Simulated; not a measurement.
# AlN (F-43m) under uniaxial strain along [110], part 2 of 3

Wanted: the shifts of the zone-centre modes of AlN (F-43m) with strain.

DFT PBE, scalar-relativistic, plane waves, PAW; PAW set soft_1.

So far. Step 3 (Tight relaxation): The forces vanish by symmetry and the pressure is -0.001 GPa, within the tolerances set. The cell now holds 10.67 Å³/atom.

### 4. Zone-centre response at rest

The modes at rest are the reference of the series, and the response to a field gives the dielectric tensor and the Born charges.

The input, input.yaml:

```yaml
crystal:
  lattice:
    - [0.0, 2.2012582252, 2.2012582252]
    - [2.2012582252, 0.0, 2.2012582252]
    - [2.2012582252, 2.2012582252, 0.0]
  atoms:
    - { symbol: "N", position: [0.25, 0.25, 0.25] }
    - { symbol: Al, position: [0.0, 0.0, 0.0] }
kpoints:
  mp_grid: { grid: [12, 12, 12] }
hamiltonian:
  xc: pbe
  pseudopotentials: { kind: paw, paw: { folder: soft_1 } }
scf:
  occupations: { method: fixed }
output:
  eigenvalues: true
phonons:
  method: dfpt
  dielectric: true
  rigid_motions: translations
```

Launch:

```console
$ dft run input.yaml --threads 4 --pin off --max-ram 10240MiB --backend cpu --events-out ev --progress --plain --runs-dir out
```

Numbers of over 12 decimals in the logs are rounded to 6 here.

Log:

```text
[...]
Crystal: 2 atoms, lattice volume = 21.333 Å³
Basis set: ecut = 420 eV, 411 PW (Γ), exchange–correlation on 48×48×48 points (8 copies of the dense FFT grid, shifted against one another)
Bands: 8, of which v1, the nominal top of the filled ones, is band 4 counted from 1 (3 counted from 0)
Symmetry: 24 space group operations
k-points: 280 of 1728 (irreducible under 4 space group operations, time reversal used)
[...]
SCF iter   1: F=—  HF=-925.614721 eV  |F-HF|=—  |Δ(HF+E_count)|=         —  Δρ=1.35e-1  dr2=4.82e0  ethr=3.10e-3  ⟨swp⟩=4.0  Hψ=14503  notcnv=0  defer=40
[...]
SCF iter   8: F=-924.216748 eV  HF=-924.216748 eV  |F-HF|=3.30e-12  |Δ(HF+E_count)|=   3.31e-9  Δρ=2.11e-7  dr2=4.79e-12  ethr=1.25e-12  ⟨swp⟩=6.8  Hψ=12200  notcnv=0
SCF 1 converged in 8 iterations: F = -924.216748 eV  dr2 = 4.79e-12
[...]
NSCF: frozen V_eff on 1 k-points
DFPT response loops at Γ: preconditioner auto → none (the input reference at scf.mixing.eps_inf says where Resta's filter doesn't serve); β = 0.50; Broyden in place of MSR1
SCF converged after 8 iterations
Free energy (F): -924.216748 eV
[...]
Internal energy: -924.216748 eV  (E = F + TS)
E sigma→0 (E₀):  -924.216748 eV
Fermi energy:    6.718830 eV
[...]
--- Band table (eV; the first three rows and the last of 280) ---
[...]
--- Phonons (Γ-DFPT): 2 representative perturbations + reference, on 280 of 1728 k-points (Σ response iterations 6) ---
  k mesh reduced under 4 symmetry operations, with k and −k counted as one. Each operation leaves every solved perturbation unchanged. A smaller set is not considered because the run solves the response to a homogeneous field
  ASR residual: 5.582e-5 → 0.000e0 eV/Å²; symmetrization residual: 7.698e-7 eV/Å²
  ASR residual per site (eV/Å²): 5.58e-5 4.06e-5
  Γ frequencies (cm⁻¹): 0.00 0.00 0.00 635.36 635.36 635.36
  ε∞ (high-frequency dielectric tensor):
        4.623427     0.000000    -0.000000
       -0.000000     4.623427     0.000000
       -0.000000    -0.000000     4.623427
  ε⁰ (static dielectric tensor: ions relaxed, cell fixed):
        8.647665     0.000000     0.000000
       -0.000000     8.647665     0.000000
        0.000000    -0.000000     8.647665
  ε⁰ − ε∞ (ionic part):
        4.024238    -0.000000     0.000000
       -0.000000     4.024238     0.000000
        0.000000     0.000000     4.024238
  softest optical mode at Γ: 635.36 cm⁻¹; the repairs (sum rule, projections) moved no ω² at Γ by more than (1.08 cm⁻¹)²
  Born effective charges Z* (e; rows j = field, columns β = displacement):
    site 0:
        -2.54827    0.00000   -0.00000
        -0.00000   -2.54827   -0.00000
        -0.00000    0.00000   -2.54827
    site 1:
         2.54827   -0.00000    0.00000
         0.00000    2.54827    0.00000
         0.00000    0.00000    2.54827
  Z* charge neutrality: 1.133e-5 e pre-enforcement
  k-mesh period / interband length: 37.4 Å / 1.80 Å = 20.81 at k = (0.0000, 0.0000, 0.0000), direct gap 3.981 eV — 14 or more, which is no proof of convergence
  optical modes at Γ without the LO–TO term, one row a degenerate level:
      ω (cm⁻¹)  modes    IR ((D/Å)²/amu)
        635.36      3            48.7443
  optical modes at Γ + LO–TO along q̂ = [1.0000, 0.0000, 0.0000]:
      ω (cm⁻¹)  modes    IR ((D/Å)²/amu)
        635.36      2            32.4962
        868.93      1            16.2481
  optical modes at Γ + LO–TO along q̂ = [0.0000, 1.0000, 0.0000]:
      ω (cm⁻¹)  modes    IR ((D/Å)²/amu)
        635.36      2            32.4962
        868.93      1            16.2481
  optical modes at Γ + LO–TO along q̂ = [0.0000, 0.0000, 1.0000]:
      ω (cm⁻¹)  modes    IR ((D/Å)²/amu)
        635.36      2            32.4962
        868.93      1            16.2481
```

Elapsed: 4.7 s, on 4 threads of Arm Neoverse V2, shared host; peak memory 0.43 GiB.

Numbers from this step:

* sum-rule residual before enforcement: 5.58e-5 eV/Å²
* miss of the charge sum rule: 1.13e-5 e
* point group: -43m
* highest optical mode at the zone centre (no LO-TO term): 635.4 cm⁻¹
* lowest optical zone-centre mode: 635.4 cm⁻¹
* mean high-frequency dielectric constant: 4.623
* largest Born charge (third of the trace): -2.548 e
* mean static dielectric constant: 8.648
* top of the zone-centre spectrum with the field: 868.9 cm⁻¹

Without the LO-TO term. Patterns of degenerate modes are one choice out of their space. The modes at Γ (shares of kinetic energy by element, %):

```tsv
mode	frequency (cm⁻¹)	symmetry	N %	Al %
1	0.0	acoustic	34	66
2	0.0	acoustic	34	66
3	0.0	acoustic	34	66
4	635.4	T2	66	34
5	635.4	T2	66	34
6	635.4	T2	66	34
```

Displacements in mode 4 (635.4 cm⁻¹), the largest set to 1:
```
N1   0.00  1.00 -0.50
Al2  0.00 -0.52  0.26
```

Optical modes at the zone centre, without and with the macroscopic field of the longitudinal modes; each column is sorted by frequency, so a row need not hold one and the same mode. Modes with and without the field, by row:

```tsv
rank among optical modes	no field (cm⁻¹)	q along (1, 0, 0) (cm⁻¹)
1	635.4	635.4
2	635.4	635.4
3	635.4	868.9
```

Born charge (rows field, columns displacement) (e), principal values of the symmetric part by kind of site:

```tsv
atom	atoms with these values	low	middle	high	mean
N1	1	-2.55	-2.55	-2.55	-2.55
Al2	1	2.55	2.55	2.55	2.55
```

In full for N1:

```
-2.55  0.00  0.00
 0.00 -2.55  0.00
 0.00  0.00 -2.55
```

High-frequency dielectric tensor:

```
4.62 0.00 0.00
0.00 4.62 0.00
0.00 0.00 4.62
```

Static dielectric tensor (ions relaxed, fixed cell):

```
8.65 0.00 0.00
0.00 8.65 0.00
0.00 0.00 8.65
```

Transverse modes. Infrared lines, with heights relative to the strongest:

```tsv
position (cm⁻¹)	label	relative intensity
635	T2	100
```

Before it was imposed, the acoustic sum rule was missed by 5.6e-5 eV/Å² and the charge sum rule by 1.1e-5 e. Small misses are needed for a sound result but don't prove that mesh and cutoff are converged. The lowest optical mode is real, 635 cm⁻¹.

### 5. Relaxation of a member: uniaxial strain of +4 % along [110]

The cell takes a uniaxial strain of +4 % along [110]. The strained length and the angles are held, while the rest of the cell and the atoms relax.

input.yaml, the sections that differ from step 4:

```yaml
crystal:
  lattice:
    - [0.0393551187, 2.2499534356, 2.1593622408]
    - [2.2499534356, 0.0393551187, 2.1593622408]
    - [2.2893085544, 2.2893085544, 1.0e-10]
  atoms:
    - { symbol: "N", position: [0.2483041647, 0.2483041647, 0.2516958353] }
    - { symbol: Al, position: [0.0016958353, 0.0016958353, -0.0016958353] }
  conventional_axes: [[0, 0, 1], [1, -1, 0], [1, 1, -1]]
output:
  forces: true
  stress: true
  eigenvalues: true
relax:
  adjacent_minimum: "off"
  f_tol: 0.001
  max_steps: 60
  cell: { stress_tol: 0.01, fix: [a, angles] }
# kpoints, hamiltonian, scf: as in step 4
# phonons: removed
```

Log:

```text
[...]
Crystal: 2 atoms, lattice volume = 21.856 Å³
Basis set: ecut = 420 eV, 419 PW (Γ), exchange–correlation on 48×48×48 points (8 copies of the dense FFT grid, shifted against one another)
Bands: 8, of which v1, the nominal top of the filled ones, is band 4 counted from 1 (3 counted from 0)
Symmetry: 4 space group operations
[...]
k-points: 280 of 1728 (time reversal used)
[...]
--- Band table (eV; the first three rows and the last of 280) ---
[...]
--- Relaxed structure (5 steps of the walk, 5 accepted, 2 SCFs on fresh bases) ---
[...]
cell:  # Å, volume = 21.7363 Å³
    - [0.037656, 2.251653, 2.144246]
    - [2.251653, 0.037656, 2.144246]
    - [2.2893085544, 2.2893085544, 1.0300877064923088e-10]
  atoms:
    - { symbol: N, position: [0.247750, 0.247750, 0.252250] }
    - { symbol: Al, position: [0.00225013, 0.00225013, -0.00225013] }
[key lines of the parts left out:]
SCF converged after 5 iterations
Free energy (F): -924.186840 eV
Fermi energy:    6.657324 eV
P = ⅓ Tr σ = -3.6413 GPa (-36.413 kbar)
```

Wall time 8.2 s (4 threads); peak memory 0.38 GiB.

Step by step:

```tsv
step	energy less that of the first step (eV)	largest force component (eV/Å)	pressure (GPa)	volume (Å³)
1	0.0000	0.0599	-4.51	21.86
2	-0.0006	0.0465	-4.05	21.80
3	-0.0010	0.0087	-3.63	21.74
4	-0.0010	0.0000	-3.64	21.74
5*	-0.0008	0.0000	-3.66	21.74
6	-0.0008	0.0000	-3.64	21.74
7*	-0.0008	0.0000	-3.64	21.74
```

Relaxation steps marked * repeat the geometry before them on a plane-wave basis chosen anew for their cell, so energy and pressure can jump there.

Forces are held to the 4 operations that the run works with; a distortion that breaks them can't arise in this run.

```tsv
conventional cell, symmetrised	before	after	change
a (Å)	3.126	3.131	+0.2 %
b (Å)	3.238	3.238	+0.0 %
c (Å)	4.319	4.288	-0.7 %
volume (Å³/atom)	10.93	10.87	-0.5 %
```

Final coordinates:

```xyz
2
Lattice="0.0377 2.2517 2.1442 2.2517 0.0377 2.1442 2.2893 2.2893 0.0000" Properties=species:S:1:pos:R:3 pbc="T T T"
N     1.1447    1.1447    1.0625
Al    0.0000    0.0000    0.0096
```

Numbers from this step:

```yaml
pressure: -3.641 GPa
gap_on_the_k_mesh: 3.032 eV
volume_per_atom: 10.87 Å³
```

The largest force component left is 0.0045 meV/Å.

### 6. Zone-centre modes of the member: uniaxial strain of +4 % along [110]

The zone-centre modes follow for uniaxial strain of +4 % along [110].

input.yaml, the sections that differ from step 5:

```yaml
crystal:
  lattice:
    - [0.0376558559, 2.2516526984, 2.1442462238]
    - [2.2516526984, 0.0376558559, 2.1442462238]
    - [2.2893085544, 2.2893085544, 1.0e-10]
  atoms:
    - { symbol: "N", position: [0.2477498726, 0.2477498726, 0.2522501274] }
    - { symbol: Al, position: [0.0022501274, 0.0022501274, -0.0022501274] }
output:
  eigenvalues: true
phonons:
  method: dfpt
# kpoints, hamiltonian, scf: as in step 5
# relax: removed
```

Log:

```text
zone centre: on kpoints.mp_grid the ground state, and the responses unless they are solved on pairs of k-points, stand on 476 of the mesh's 1728 k-points, reduced under 2 symmetry operations, with k and −k counted as one. Each operation leaves every solved displacement unchanged or reverses it
[...]
Crystal: 2 atoms, lattice volume = 21.736 Å³
Basis set: ecut = 420 eV, 419 PW (Γ), exchange–correlation on 48×48×48 points (8 copies of the dense FFT grid, shifted against one another)
Bands: 8, of which v1, the nominal top of the filled ones, is band 4 counted from 1 (3 counted from 0)
Symmetry: 4 space group operations
k-points: 476 of 1728 (irreducible under 2 space group operations, time reversal used)
[...]
SCF iter   1: F=—  HF=-925.543658 eV  |F-HF|=—  |Δ(HF+E_count)|=         —  Δρ=1.32e-1  dr2=4.74e0  ethr=3.10e-3  ⟨swp⟩=4.0  Hψ=24602  notcnv=0  defer=106
[...]
SCF iter   9: F=-924.186840 eV  HF=-924.186840 eV  |F-HF|=6.82e-13  |Δ(HF+E_count)|=  5.62e-11  Δρ=1.10e-7  dr2=1.44e-12  ethr=1.25e-12  ⟨swp⟩=6.1  Hψ=20360  notcnv=0
SCF 1 converged in 9 iterations: F = -924.186840 eV  dr2 = 1.44e-12
[...]
SCF converged after 9 iterations
Free energy (F): -924.186840 eV
[...]
Internal energy: -924.186840 eV  (E = F + TS)
E sigma→0 (E₀):  -924.186840 eV
Fermi energy:    6.657323 eV
[...]
--- Band table (eV; the first three rows and the last of 476) ---
[...]
ASR residual: 2.979e-5 → 0.000e0 eV/Å²; symmetrization residual: 3.783e-7 eV/Å²
  ASR residual per site (eV/Å²): 1.36e-5 2.98e-5
  Γ frequencies (cm⁻¹): 0.00 0.00 0.00 602.59 605.09 637.67
  non-analytic LO–TO correction: not included (Born effective charges unavailable; polar crystals: no LO–TO splitting at Γ)
```

Wall time 6.6 s (4 threads); peak memory 0.49 GiB.

Numbers from this step:

- sum-rule residual before enforcement: 2.98e-5 eV/Å²
- point group: mm2
- highest optical mode at the zone centre (no LO-TO term): 637.7 cm⁻¹
- lowest optical zone-centre mode: 602.6 cm⁻¹

Without the LO-TO term. Patterns of degenerate modes are one choice out of their space. The modes at Γ (shares of kinetic energy by element, %):

```tsv
mode	frequency (cm⁻¹)	symmetry	N %	Al %
1	0.0	acoustic	34	66
2	0.0	acoustic	34	66
3	0.0	acoustic	34	66
4	602.6	A1	66	34
5	605.1	B2	66	34
6	637.7	B1	66	34
```

Displacements in mode 4 (602.6 cm⁻¹), the largest set to 1:
```
N1   0.00  0.00  1.00
Al2  0.00  0.00 -0.52
```

Displacements in mode 6 (637.7 cm⁻¹), the largest set to 1:
```
N1   1.00 -1.00  0.00
Al2 -0.52  0.52  0.00
```

Without the LO-TO term the lowest optical mode is real, 603 cm⁻¹, and the highest lies at 637.7 cm⁻¹.

### 7. Relaxation of a member: uniaxial strain of -4 % along [110]

The cell takes a uniaxial strain of -4 % along [110]. The strained length and the angles are held, while the rest of the cell and the atoms relax.

input.yaml, the sections that differ from step 6:

```yaml
crystal:
  lattice:
    - [-0.0399754056, 2.1531833017, 2.2386038861]
    - [2.1531833017, -0.0399754056, 2.2386038861]
    - [2.113207896, 2.113207896, 0.0]
  atoms:
    - { symbol: "N", position: [0.2517782074, 0.2517782074, 0.2482217926] }
    - { symbol: Al, position: [-0.0017782074, -0.0017782074, 0.0017782074] }
  conventional_axes: [[0, 0, 1], [1, -1, 0], [1, 1, -1]]
output:
  forces: true
  stress: true
  eigenvalues: true
relax:
  adjacent_minimum: "off"
  f_tol: 0.001
  max_steps: 60
  cell: { stress_tol: 0.01, fix: [a, angles] }
# kpoints, hamiltonian, scf: as in step 6
# phonons: removed
```

Log:

```text
[...]
Crystal: 2 atoms, lattice volume = 20.750 Å³
Basis set: ecut = 420 eV, 403 PW (Γ), exchange–correlation on 48×48×40 points (8 copies of the dense FFT grid, shifted against one another)
Bands: 8, of which v1, the nominal top of the filled ones, is band 4 counted from 1 (3 counted from 0)
Symmetry: 4 space group operations
[...]
k-points: 280 of 1728 (time reversal used)
[...]
--- Band table (eV; the first three rows and the last of 280) ---
[...]
--- Relaxed structure (7 steps of the walk, 7 accepted, 2 SCFs on fresh bases) ---
[...]
cell:  # Å, volume = 20.8340 Å³
    - [-0.038756, 2.151964, 2.250157]
    - [2.151964, -0.038756, 2.250157]
    - [2.113207896, 2.113207896, -4.719922533441574e-11]
  atoms:
    - { symbol: N, position: [0.252393, 0.252393, 0.247607] }
    - { symbol: Al, position: [-0.0023928, -0.0023928, 0.0023928] }
[key lines of the parts left out:]
SCF converged after 5 iterations
Free energy (F): -924.180626 eV
Fermi energy:    7.223265 eV
P = ⅓ Tr σ = 4.6541 GPa (46.541 kbar)
```

The job ended after 10 s (4 threads; peak memory 0.37 GiB).

[end of part 2 of 3]

[Logs are printed without paths, hosts, clocks, repeated set-up lines and the standing remarks that a program may print on its own settings, such as how far it seeks lower states.]

[Hosts, paths, dates, database ids (printed as entryN), source tags and the programs' standing remarks are cut or masked in the printed files.]
